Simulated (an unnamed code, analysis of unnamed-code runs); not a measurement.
# Charge state 0 of V_Na in Na2MoO4 (Fd-3m)

Wanted: the geometry of V_Na at charge 0 in Na2MoO4 (Fd-3m), and the states that it brings. We take a cell of 56 host atoms with 1 Na taken out.

Main program and level: unnamed code; plane-wave PAW DFT, PBEsol; relaxation and single points of a defect supercell.

## (1) The starting structure

The cell holds 55 atoms: 15 Na, 8 Mo and 32 O. Its edges and angles: a = 9.086 Å, b = 9.086 Å, c = 9.086 Å, α = 90.0°, β = 90.0°, γ = 90.0°. It derives from Na2MoO4 (space group Fd-3m). Nearest the centre at fractional (0.375, 0.625, 0.875): O53 at 2.39 Å, O24 at 2.39 Å, O43 at 2.39 Å, O33 at 2.39 Å, O49 at 2.39 Å, O29 at 2.39 Å, Na4 at 3.21 Å, Na7 at 3.21 Å.

The host's dielectric constants go in as inputs: 2.94 for the electrons alone, 6.43 with the ions, from a response run on this crystal (DFPT, PBEsol) at that run's own cell.

The cell's shortest repeat is 9.1 Å.

The total moment is held at 1 μB.

## (2) Relaxation, PBEsol

Each atom starts 0.05 Å or so off its site in a random direction: a symmetric start keeps its symmetry, and would miss off-centre moves and Jahn–Teller distortions. Forces are taken at the zone centre alone. The electron count is odd, so at least one spin is unpaired; this run locks the moment at 1 μB.

File q0_M1.relax_smeared/input.yaml:

```yaml
crystal:
  lattice:
    - [9.08595436, 0.0, 0.0]
    - [0.0, 9.08595436, 0.0]
    - [0.0, 0.0, 9.08595436]
  atoms:
    - { symbol: Na, position: [0.125, 0.125, 0.125] }
    - { symbol: Na, position: [0.125, 0.625, 0.625] }
    - { symbol: Na, position: [0.625, 0.125, 0.625] }
    - { symbol: Na, position: [0.625, 0.625, 0.125] }
    - { symbol: Na, position: [0.125, 0.375, 0.375] }
    - { symbol: Na, position: [0.125, 0.875, 0.875] }
    - { symbol: Na, position: [0.625, 0.375, 0.875] }
    - { symbol: Na, position: [0.625, 0.875, 0.375] }
    - { symbol: Na, position: [0.375, 0.375, 0.125] }
    - { symbol: Na, position: [0.375, 0.875, 0.625] }
    - { symbol: Na, position: [0.875, 0.375, 0.625] }
    - { symbol: Na, position: [0.875, 0.875, 0.125] }
    - { symbol: Na, position: [0.375, 0.125, 0.375] }
    - { symbol: Na, position: [0.375, 0.625, 0.875] }
    - { symbol: Na, position: [0.875, 0.125, 0.875] }
    - { symbol: Na, position: [0.875, 0.625, 0.375] }
    - { symbol: Mo, position: [0.0, 0.0, 0.5] }
    - { symbol: Mo, position: [0.0, 0.5, 0.0] }
    - { symbol: Mo, position: [0.5, 0.0, 0.0] }
    - { symbol: Mo, position: [0.5, 0.5, 0.5] }
    - { symbol: Mo, position: [0.25, 0.25, 0.75] }
    - { symbol: Mo, position: [0.25, 0.75, 0.25] }
    - { symbol: Mo, position: [0.75, 0.25, 0.25] }
    - { symbol: Mo, position: [0.75, 0.75, 0.75] }
    - { symbol: O, position: [0.36275191, 0.36275191, 0.86275191] }
    - { symbol: O, position: [0.36275191, 0.86275191, 0.36275191] }
    - { symbol: O, position: [0.86275191, 0.36275191, 0.36275191] }
    - { symbol: O, position: [0.86275191, 0.86275191, 0.86275191] }
    - { symbol: O, position: [0.38724809, 0.11275191, 0.11275191] }
    - { symbol: O, position: [0.38724809, 0.61275191, 0.61275191] }
    - { symbol: O, position: [0.88724809, 0.11275191, 0.61275191] }
    - { symbol: O, position: [0.88724809, 0.61275191, 0.11275191] }
    - { symbol: O, position: [0.11275191, 0.11275191, 0.38724809] }
    - { symbol: O, position: [0.11275191, 0.61275191, 0.88724809] }
    - { symbol: O, position: [0.61275191, 0.11275191, 0.88724809] }
    - { symbol: O, position: [0.61275191, 0.61275191, 0.38724809] }
    - { symbol: O, position: [0.11275191, 0.38724809, 0.11275191] }
    - { symbol: O, position: [0.11275191, 0.88724809, 0.61275191] }
    - { symbol: O, position: [0.61275191, 0.38724809, 0.61275191] }
    - { symbol: O, position: [0.61275191, 0.88724809, 0.11275191] }
    - { symbol: O, position: [0.13724809, 0.13724809, 0.86275191] }
    - { symbol: O, position: [0.13724809, 0.63724809, 0.36275191] }
    - { symbol: O, position: [0.63724809, 0.13724809, 0.36275191] }
    - { symbol: O, position: [0.63724809, 0.63724809, 0.86275191] }
    - { symbol: O, position: [0.13724809, 0.36275191, 0.63724809] }
    - { symbol: O, position: [0.13724809, 0.86275191, 0.13724809] }
    - { symbol: O, position: [0.63724809, 0.36275191, 0.13724809] }
    - { symbol: O, position: [0.63724809, 0.86275191, 0.63724809] }
    - { symbol: O, position: [0.38724809, 0.38724809, 0.38724809] }
    - { symbol: O, position: [0.38724809, 0.88724809, 0.88724809] }
    - { symbol: O, position: [0.88724809, 0.38724809, 0.88724809] }
    - { symbol: O, position: [0.88724809, 0.88724809, 0.38724809] }
    - { symbol: O, position: [0.36275191, 0.13724809, 0.63724809] }
    - { symbol: O, position: [0.36275191, 0.63724809, 0.13724809] }
    - { symbol: O, position: [0.86275191, 0.13724809, 0.13724809] }
    - { symbol: O, position: [0.86275191, 0.63724809, 0.63724809] }
  supercell: [1, 1, 1]
  defects: [{ vacancy: 13 }]
basis:
  ecutwfc: 420
  xc_grid: 2
hamiltonian:
  xc: pbesol
  pseudopotentials: { kind: paw, paw: { folder: soft_1 }, xc_functional: pbe }
kpoints:
  mp_grid: { grid: [1, 1, 1] }
magnetization:
  spin_polarized: true
  initial_magnetization: 1
  spin_locking: { lock_magnetization: hard }
scf:
  occupations: { method: fermi_dirac, width: 0.01 }
  max_iter: 100
output:
  forces: true
  charged_corrections: { epsilon: 2.94, static_epsilon: 6.43 }
relax:
  f_tol: 0.01
  max_steps: 80
  random_displacement: { amplitude: 0.05, seed: 5385 }
checkpoint:
  write: "../q0_M1.relax_smeared.run"
  compress: false
  write_wavefunctions: true
  write_every: 100000
```

Launch:

```bash
$ dft run input.yaml --threads 4 --pin off --max-ram 7536MiB --backend cpu --events-out ev --progress --plain --runs-dir out
```

Numbers of over 12 decimals in the logs are rounded to 6 here.

Log:

```text
[... repeated set-up lines and file paths are left out, and long positions are rounded to six places ...]
Engine: dft, aarch64-unknown-linux-gnu
Pseudopotentials: kind: paw
Pseudopotential: Na, paw, valence charge 9, recommended cutoff 420 eV (normal), soft_1/Na.paw
Pseudopotential: Mo, paw, valence charge 14, recommended cutoff 420 eV (normal), soft_1/Mo.paw
Pseudopotential: O, paw, valence charge 6, recommended cutoff 420 eV (normal), soft_1/O.paw
Functional definition: PBEsol
  exchange = pbesol_x
  correlation = pbesol_c
Crystal: 55 atoms, lattice volume = 750.087 Å³
Basis set: ecut = 420 eV, 14771 PW (Γ), exchange–correlation on 128×128×128 points (8 copies of the dense FFT grid, shifted against one another)
Bands: 275, of which v1, the nominal top of the filled ones, is band 220 counted from 1 (219 counted from 0)
Symmetry: 1 space group operations
k-points: 1
Non-local potential: Na, projectors of the file, l = 0: 3, l = 1: 2, l = 2: 1
Non-local potential: Mo, projectors of the file, l = 0: 3, l = 1: 2, l = 2: 2, l = 3: 1
Non-local potential: O, projectors of the file, l = 0: 2, l = 1: 2, l = 2: 1
PAW form: soft (Blöchl's): semilocal exchange-correlation on the pseudo side does not see the compensation charge
PAW frozen core: Na, regenerated for the run's functional, and the local potential with it (the file was generated under x = pbe(κ = 0.804, μ = 0.219515), c = pbe(β = 0.066725))
PAW frozen core: Mo, regenerated for the run's functional, and the local potential with it (the file was generated under x = pbe(κ = 0.804, μ = 0.219515), c = pbe(β = 0.066725))
PAW frozen core: O, regenerated for the run's functional, and the local potential with it (the file was generated under x = pbe(κ = 0.804, μ = 0.219515), c = pbe(β = 0.066725))
PAW one-centre angular grid: Na, 110 points (default); XC on 64 Gauss nodes
PAW one-centre angular grid: Mo, 590 points (default); XC on 64 Gauss nodes
PAW one-centre angular grid: O, 110 points (default); XC on 64 Gauss nodes
Initial density: superposition of atomic densities (chi_scale 0.1, normalization cell, long waves kept (reshape's long-wave potential 0.38 eV rms))
Starting moments: Σ|m| = 1 μB on 55 of 55 sites
Initial wavefunctions: pseudopotential atomic-orbital guess
Functional: x = pbesol(κ = 0.804, μ = 0.123457), c = pbesol(β = 0.046)
SCF iter   1: F=—  HF=-79261.246050 eV  |F-HF|=—  |Δ(HF+E_count)|=         —  Δρ=4.46e-2 (↑4.36e-2 ↓4.46e-2)  dr2=8.17e1  dr2_m=1.05e-1  M=1.000 μB ∫|m|=1.022 μB  β_m=0.30  ethr=3.10e-3  ⟨swp⟩=6.0  Hψ=2020  notcnv=0
preconditioner: auto → Resta (q_TF=auto, 2.495 Å⁻¹)  ε∞=4.5  [insulator: Δε(μ)=0.086 eV  Ē_g=11.628 eV  σ=0.010 eV  W_gap=0.97  n_scr=202 (ndim 8)  ℏωp=21.7 eV  f_vac=0.009  D(μ)=3.05/eV (n_scr^D=6)  ε∞_Penn≈4.5]
spin=Collinear: Resta preconditioning applied to the charge; magnetization (m = ρ↑ − ρ↓) channel mixes plain (no charge-response kernel on spin).
SCF iter   2: F=—  HF=-79271.422217 eV  |F-HF|=—  |Δ(HF+E_count)|=    1.02e1  Δρ=2.88e-2 (↑2.85e-2 ↓2.88e-2)  dr2=3.80e1  dr2_m=5.46e-2  M=1.000 μB ∫|m|=1.023 μB  β_m=0.58  ethr=3.10e-3  ⟨swp⟩=3.0  Hψ=996  notcnv=0  defer=100
SCF iter   3: F=—  HF=-79293.763613 eV  |F-HF|=—  |Δ(HF+E_count)|=    2.23e1  Δρ=8.38e-3 (↑7.79e-3 ↓8.38e-3)  dr2=2.73e0  dr2_m=2.17e-2  M=1.000 μB ∫|m|=1.137 μB  β_m=0.72  ethr=3.10e-3  ⟨swp⟩=5.0  Hψ=1001  notcnv=0  defer=100
SCF iter   4: F=—  HF=-79293.317170 eV  |F-HF|=—  |Δ(HF+E_count)|=   4.46e-1  Δρ=3.08e-3 (↑2.60e-3 ↓3.08e-3)  dr2=2.70e-1  dr2_m=1.04e-2  M=1.000 μB ∫|m|=1.211 μB  β_m=0.79  ethr=6.21e-4  ⟨swp⟩=4.0  Hψ=777  notcnv=0  defer=94
SCF iter   5: F=—  HF=-79293.442855 eV  |F-HF|=—  |Δ(HF+E_count)|=         —  Δρ=1.29e-3 (↑1.19e-3 ↓1.29e-3)  dr2=3.83e-2  dr2_m=1.86e-3  M=1.000 μB ∫|m|=1.235 μB  β_m=0.79  ethr=6.15e-5  ⟨swp⟩=4.5  Hψ=971  notcnv=0  defer=94
SCF iter   6: F=—  HF=-79293.448578 eV  |F-HF|=—  |Δ(HF+E_count)|=   5.72e-3  Δρ=4.97e-4 (↑4.62e-4 ↓4.97e-4)  dr2=6.69e-3  dr2_m=1.83e-4  M=1.000 μB ∫|m|=1.238 μB  β_m=0.90  ethr=8.73e-6  ⟨swp⟩=4.0  Hψ=764  notcnv=0  defer=94
SCF iter   7: F=—  HF=-79293.452378 eV  |F-HF|=—  |Δ(HF+E_count)|=   3.80e-3  Δρ=1.99e-4 (↑1.95e-4 ↓1.99e-4)  dr2=7.10e-4  dr2_m=2.76e-5  M=1.000 μB ∫|m|=1.240 μB  β_m=0.89  ethr=1.52e-6  ⟨swp⟩=2.0  Hψ=800  notcnv=0  defer=94
SCF iter   8: F=—  HF=-79293.452708 eV  |F-HF|=—  |Δ(HF+E_count)|=   3.30e-4  Δρ=7.26e-5 (↑6.43e-5 ↓7.26e-5)  dr2=1.04e-4  dr2_m=5.00e-6  M=1.000 μB ∫|m|=1.240 μB  β_m=0.89  ethr=1.62e-7  ⟨swp⟩=2.0  Hψ=822  notcnv=0  defer=94
SCF iter   9: F=—  HF=-79293.452787 eV  |F-HF|=—  |Δ(HF+E_count)|=   7.89e-5  Δρ=2.76e-5 (↑2.18e-5 ↓2.76e-5)  dr2=1.79e-5  dr2_m=1.23e-6  M=1.000 μB ∫|m|=1.240 μB  β_m=0.95  ethr=2.36e-8  ⟨swp⟩=2.0  Hψ=806  notcnv=0  defer=94
SCF iter  10: F=—  HF=-79293.452804 eV  |F-HF|=—  |Δ(HF+E_count)|=   1.69e-5  Δρ=8.60e-6 (↑7.60e-6 ↓8.60e-6)  dr2=3.04e-6  dr2_m=3.99e-8  M=1.000 μB ∫|m|=1.239 μB  β_m=0.97  ethr=4.07e-9  ⟨swp⟩=2.0  Hψ=839  notcnv=0  defer=94
SCF iter  11: F=—  HF=-79293.452808 eV  |F-HF|=—  |Δ(HF+E_count)|=   4.05e-6  Δρ=8.69e-6 (↑4.55e-6 ↓8.69e-6)  dr2=1.18e-6  dr2_m=8.18e-8  M=1.000 μB ∫|m|=1.239 μB  β_m=0.94  ethr=6.91e-10  ⟨swp⟩=2.0  Hψ=804  notcnv=0  defer=94
SCF iter  12: F=—  HF=-79293.452808 eV  |F-HF|=—  |Δ(HF+E_count)|=   6.98e-7  Δρ=2.75e-6 (↑2.69e-6 ↓2.75e-6)  dr2=1.89e-7  dr2_m=7.01e-9  M=1.000 μB ∫|m|=1.239 μB  β_m=0.93  ethr=2.69e-10  ⟨swp⟩=2.0  Hψ=800  notcnv=0  defer=94
SCF iter  13: F=—  HF=-79293.452808 eV  |F-HF|=—  |Δ(HF+E_count)|=   1.79e-7  Δρ=5.21e-6 (↑1.07e-6 ↓5.21e-6)  dr2=3.99e-7  dr2_m=3.61e-8  M=1.000 μB ∫|m|=1.239 μB  β_m=0.92  ethr=4.29e-11  ⟨swp⟩=1.0  Hψ=1448  notcnv=0
SCF iter  14: F=-79293.452808 eV  HF=-79293.452808 eV  |F-HF|=3.90e-8  |Δ(HF+E_count)|=   1.03e-8  Δρ=1.84e-6 (↑5.63e-7 ↓1.84e-6)  dr2=4.84e-8  dr2_m=4.01e-9  M=1.000 μB ∫|m|=1.239 μB  ethr=4.29e-11  ⟨swp⟩=2.0  Hψ=979  notcnv=0
SCF 1 converged in 14 iterations: F = -79293.452808 eV  dr2 = 4.84e-8
  greatest PAW one-centre occupation: 0.999 electrons in one spin orbital (limit 2), on the Na atom at site 0 (counted from 0), in its partial waves of l = 0
relax step   1: F+E_penalty+E_count = -79293.45280842 eV  Δ(F+E_penalty+E_count) = +0.000e0 eV  max|allowed force component| = 3.621e0 eV/Å  Δτ_max = 0.0000 Å  (14 SCF iters, dr2 threshold 2.50e-6 eV, accepted)
[... the SCF cycles and remarks between the steps are left out from here to the last step ...]
relax step   2: F+E_penalty+E_count = -79294.72856821 eV  Δ(F+E_penalty+E_count) = -1.276e0 eV  max|allowed force component| = 9.750e-1 eV/Å  Δτ_max = 0.1256 Å  (13 SCF iters, dr2 threshold 1.00e-4 eV, accepted)
relax step   3: F+E_penalty+E_count = -79294.89580098 eV  Δ(F+E_penalty+E_count) = -1.672e-1 eV  max|allowed force component| = 1.137e-1 eV/Å  Δτ_max = 0.0927 Å  (7 SCF iters, dr2 threshold 5.94e-5 eV, accepted)
relax step   4: F+E_penalty+E_count = -79294.90696863 eV  Δ(F+E_penalty+E_count) = -1.117e-2 eV  max|allowed force component| = 6.552e-2 eV/Å  Δτ_max = 0.0307 Å  (8 SCF iters, dr2 threshold 8.08e-7 eV, accepted)
relax step   5: F+E_penalty+E_count = -79294.90831276 eV  Δ(F+E_penalty+E_count) = -1.344e-3 eV  max|allowed force component| = 8.796e-3 eV/Å  Δτ_max = 0.0105 Å  (7 SCF iters, dr2 threshold 2.68e-7 eV, accepted)
iter 1 solved again at ethr=3.64e-12 eV; its pass at ethr=3.10e-3 eV (dr2=1.60e-8 eV) is discarded
SCF iter   1: F=—  HF=-79294.908313 eV  |F-HF|=—  |Δ(HF+E_count)|=         —  Δρ=9.20e-7 (↑5.95e-7 ↓9.20e-7)  dr2=1.56e-8  dr2_m=1.26e-9  M=1.000 μB ∫|m|=1.246 μB  β_m=0.65  ethr=3.64e-12  ⟨swp⟩=1.0  Hψ=1498  notcnv=0  defer=90
SCF iter   2: F=-79294.908313 eV  HF=-79294.908313 eV  |F-HF|=6.46e-9  |Δ(HF+E_count)|=   6.17e-9  Δρ=8.84e-7 (↑4.13e-7 ↓8.84e-7)  dr2=1.33e-8  dr2_m=1.02e-9  M=1.000 μB ∫|m|=1.246 μB  ethr=3.56e-12  ⟨swp⟩=1.0  Hψ=1270  notcnv=0
the starting moments were not kept: 6 of 55 ended reversed and 0 kept their direction, counting a site from 0.1 of the cell's largest site moment. [...]
SCF 6 converged in 2 iterations: F = -79294.908313 eV  dr2 = 1.33e-8
relax step   6: F+E_penalty+E_count = -79294.90831281 eV  Δ(F+E_penalty+E_count) = -5.802e-8 eV  max|allowed force component| = 8.841e-3 eV/Å  Δτ_max = 0.0000 Å  (2 SCF iters, accepted)
NSCF: frozen V_eff on 1 k-points
the band table was solved once a step of the walk had ended and its energy, with any forces and stress, was formed, with the checks that follow a solve (1974 applications of the Hamiltonian). They found nothing against the state; [...]
SCF converged after 2 iterations
Magnetization: 1.0000 μB (220.0000 up, 219.0000 down)
Absolute magnetization: 1.2458 μB (∫|ρ↑−ρ↓|, with the PAW one-centre terms)
Spin contamination: 0.0010 ħ² per cell (⟨S²⟩ above its minimum at these occupations)
Per-site moments (μB) at R_I (Å): [(-3.941136593117434e-5, 0.981612), (-2.8770711935285976e-5, 0.962712), (-3.919842404066538e-5, 0.981594), [... 52 left out ...]
Free energy (F): -79294.908313 eV
Harris-Foulkes:  -79294.908313 eV  (|F-HF|=6.46e-9)
Internal energy: -79294.891383 eV  (E = F + TS)
E sigma→0 (E₀):  -79294.899848 eV
Entropy (-TS):   -0.016929 eV (-0.308 meV/atom)
Fermi energy:    3.886352 (↑ 6.076004, ↓ 3.886352) eV
--- Per-component energies (eV) ---
  E_band       = -5503.863136
  E_kinetic    = 10432.423999
  E_local      = -43853.320489  (includes V_loc(G=0)·N_el)
  E_nonlocal   = 7043.578727
  E_hartree    = 15162.665602
  E_xc         = -4197.627306
  E_vxc        = -5343.914605  (∫ρ·V_xc dr)
  E_paw        = -34486.937819  (= ΣΔE_a)
  E_vpaw       = -4107.990704  (= ΣTr[D̂ρ^β])
  E_aug_tail   = 0.025814  (compensation charges beyond the density's cutoff)
  E_ewald      = -29399.323932
  E_core_change = 3.624020  (= ΣΔE_core)
  E_smearing   = -0.016929  (= −TS)
  E_closure    = 0.000000  (closes the sum)
  Σ components = -79294.908313   (vs F -79294.908313, Δ=0.00e0)
--- Forces (eV/Å), atoms counted from 1 ---
  atom   1  Na    -0.00044414    -0.00003040    -0.00012259
  atom   2  Na    -0.00017947     0.00063194     0.00037171
  [... 1 atom left out ...]
  atom   4  Na     0.00087427    -0.00106570     0.00149814
  [... 1 atom left out ...]
  atom   6  Na    -0.00164343     0.00175225    -0.00127781
  atom   7  Na     0.00082753    -0.00177317     0.00132247
  [... 1 atom left out ...]
  atom   9  Na     0.00152984     0.00001511     0.00101337
  [... 14 atoms left out ...]
  atom  24  O      0.00289131     0.00196956     0.00298302
  [... 4 atoms left out ...]
  atom  29  O     -0.00060644     0.00051750     0.00205316
  [... 3 atoms left out ...]
  atom  33  O      0.00045209    -0.00050093    -0.00059798
  [... 9 atoms left out ...]
  atom  43  O     -0.00228671    -0.00029670     0.00037931
  [... 5 atoms left out ...]
  atom  49  O     -0.00145106    -0.00273251    -0.00188779
  [... 3 atoms left out ...]
  atom  53  O     -0.00136876     0.00263018     0.00007040
  [... 2 atoms left out ...]
  max |Σ_I F_I| component: 4.90e-5 eV/Å
--- Band table (eV) ---
  k-point 0 ↑: bands = ["-56.3476", "-56.3473", "-56.3004", "-56.3001", [... 267 left out ...] "13.9304", "13.9771", "13.9773", "14.0283"]
  k-point 0 ↓: bands = ["-56.3537", "-56.3533", "-56.3097", "-56.3094", [... 267 left out ...] "13.9357", "13.9846", "13.9847", "14.0353"]
--- Relaxed structure (6 steps of the walk, 6 accepted, 0 SCFs on fresh bases) ---
  F+E_penalty+E_count = -79294.90831281 eV   max|allowed force component| = 8.841e-3 eV/Å
  atoms:
    - { symbol: Na, position: [0.126204, 0.125140, 0.124055] }
    - { symbol: Na, position: [0.135550, 0.619821, 0.635264] }
    [... 1 atom left out ...]
    - { symbol: Na, position: [0.614885, 0.630525, 0.114616] }
    [... 1 atom left out ...]
    - { symbol: Na, position: [0.135608, 0.864812, 0.880406] }
    - { symbol: Na, position: [0.614959, 0.385499, 0.869528] }
    [... 1 atom left out ...]
    - { symbol: Na, position: [0.369843, 0.385395, 0.114620] }
    [... 14 atoms left out ...]
    - { symbol: O, position: [0.360805, 0.349556, 0.860475] }
    [... 4 atoms left out ...]
    - { symbol: O, position: [0.389703, 0.610704, 0.599186] }
    [... 3 atoms left out ...]
    - { symbol: O, position: [0.099585, 0.610694, 0.889452] }
    [... 9 atoms left out ...]
    - { symbol: O, position: [0.650989, 0.639623, 0.860549] }
    [... 5 atoms left out ...]
    - { symbol: O, position: [0.389687, 0.900804, 0.889434] }
    [... 3 atoms left out ...]
    - { symbol: O, position: [0.360746, 0.639534, 0.150715] }
    [... 2 atoms left out ...]
```

The job ended after 79 s (4 threads of Arm Neoverse V1, shared host; peak memory 1.5 GiB).

Relaxation path:

| step | energy less that of the first step (eV) | largest force component (eV/Å) |
| --- | --- | --- |
| 1 | 0.0000 | 3.6208 |
| 2 | -1.2758 | 0.9750 |
| 3 | -1.4430 | 0.1137 |
| 4 | -1.4542 | 0.0655 |
| 5 | -1.4555 | 0.0088 |
| 6 | -1.4555 | 0.0088 |

The atoms that moved most (Å, from the sites as typed, ahead of the random displacement, the mean shift of all atoms taken out):

| atom | dx | dy | dz | length |
| --- | --- | --- | --- | --- |
| Na4 | -0.094 | 0.049 | -0.094 | 0.142 |
| Na6 | 0.094 | -0.094 | 0.049 | 0.142 |
| Na10 | 0.049 | -0.094 | 0.094 | 0.142 |
| Na7 | -0.094 | 0.094 | -0.049 | 0.142 |
| Na9 | -0.049 | 0.093 | -0.094 | 0.141 |
| Na2 | 0.093 | -0.049 | 0.094 | 0.141 |
| O29 | 0.020 | -0.020 | -0.123 | 0.126 |
| O53 | -0.021 | 0.019 | 0.123 | 0.126 |

The largest force component ends at 0.0088 eV/Å, within the tolerance of 0.01 eV/Å. The energy fell by 1.46 eV, counted from the randomly displaced start.

Neighbours of the ideal centre at the end:

| atom | distance (Å) |
| --- | --- |
| O33 | 2.509 |
| O24 | 2.509 |
| O53 | 2.512 |
| O49 | 2.513 |
| O29 | 2.513 |
| O43 | 2.515 |
| Na2 | 3.079 |
| Na6 | 3.079 |
| Na9 | 3.079 |
| Na7 | 3.081 |
| Na4 | 3.081 |
| Na10 | 3.081 |

(Continued in part 2 of 2.)

[Logs are printed without paths, hosts, clocks, repeated set-up lines and the standing remarks that a program may print on its own settings, such as how far it seeks lower states.]

[Hosts, paths, dates, database ids (printed as entryN), source tags and the programs' standing remarks are cut or masked in the printed files.]

[A defect's name tells the site on which it was built; relaxed atoms can leave that site.]

[For some hosts the program warned that the k-mesh of the response run may be too coarse for force constants and the static dielectric constant; such warnings are not shown here.]
